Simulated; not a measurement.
## Ru (P6_3/mmc, 2 atoms in the cell): pressure against volume, fitted and tested on a withheld row

System: Ru (P6_3/mmc, 2 atoms in the cell), 2 Ru in the cell. From the study “Phonons of Ru (P6_3/mmc, 2 atoms in the cell) against volume”.

Method: DFT PBEsol, scalar-relativistic, plane waves, PAW; PAW set soft_1. Settings shared by all rows: cutoff 420 eV. The PAW files were made for PBE; the program adapts parts of them to the functional of the run, but their partial waves stay those of PBE, an approximation that was not tested in this session. Only the zone centre was solved, so an instability at another wavevector cannot show here.

Each row is one cell with its response, relaxed at fixed volume as far as symmetry leaves anything free; energies are extrapolated to zero smearing, and E0 is that at rest; shape and atoms are relaxed in each cell where symmetry leaves them free; all runs use 18×18×12 k points and Methfessel-Paxton smearing of 0.2 eV.

The table, with one value held back:

| volume (Å³/atom) | pressure (GPa) |
| --- | --- |
| 11.987 | 47.08 |
| 12.254 | 35.38 |
| 12.52 | 24.95 |
| 12.787 | ? |
| 13.053 | 7.37 |
| 13.186 | 3.58 |
| 13.319 | 0.00 |
| 13.586 | -6.56 |
| 13.852 | -12.40 |
| 14.119 | -17.58 |

**Question.** What pressure should the row at volume = 12.787 Å³/atom hold? Fit a suitable law to the other rows.

**Law.** The bulk modulus is B = −dP/d ln V, and it changes with volume, so the pressure is fitted as a parabola in u = ln(V/13.186). In symbols, P = c0 + c1 u + c2 u², with pressure in GPa.

**Fit.** Least squares on 9 rows gives c0 = 3.553, c1 = -369.131 and c2 = 902.732.

| volume (Å³/atom) | u | computed | fit | computed − fit |
| --- | --- | --- | --- | --- |
| 11.987 | -0.095333 | 47.08 | 46.948 | 0.132 |
| 12.254 | -0.073303 | 35.38 | 35.462 | -0.082 |
| 12.52 | -0.051828 | 24.95 | 25.109 | -0.159 |
| 13.053 | -0.010138 | 7.37 | 7.388 | -0.018 |
| 13.186 | 0 | 3.58 | 3.553 | 0.027 |
| 13.319 | 0.010036 | 0.00 | -0.061 | 0.061 |
| 13.586 | 0.029884 | -6.56 | -6.672 | 0.112 |
| 13.852 | 0.049274 | -12.40 | -12.444 | 0.044 |
| 14.119 | 0.068366 | -17.58 | -17.464 | -0.116 |

At V = 13.186, where u = 0, the slope gives B = −dP/d ln V = 369 GPa. The fit crosses zero pressure at u = 0.00986, V = 13.32 Å³/atom.

**Prediction.** At volume = 12.787 Å³/atom, u = -0.030727, so the law predicts 15.747 GPa. The computed value is 15.66 GPa, 0.087 below the prediction (0.6 % of it). The row lies between fitted rows, so this is an interpolation. The miss is about equal to the rms residual of the fit, 0.096.

Measured cost of this study's runs, whether or not they are used above (PBEsol, Ru, 2 atoms, cutoff 420 eV), all on 4 threads of Arm Neoverse V1, shared host:

| run | k-mesh | runs | wall time |
| --- | --- | --- | --- |
| cell relaxation | 18×18×10 | 1 | 8.9 s |
| cell relaxation | 18×18×12 | 10 | 6.9 to 9 s each |
| DFPT phonons | 18×18×12 | 10 | 27 to 31 s each |

[Hosts, paths, dates, database ids (printed as entryN), source tags and the programs' standing remarks are cut or masked in the printed files.]
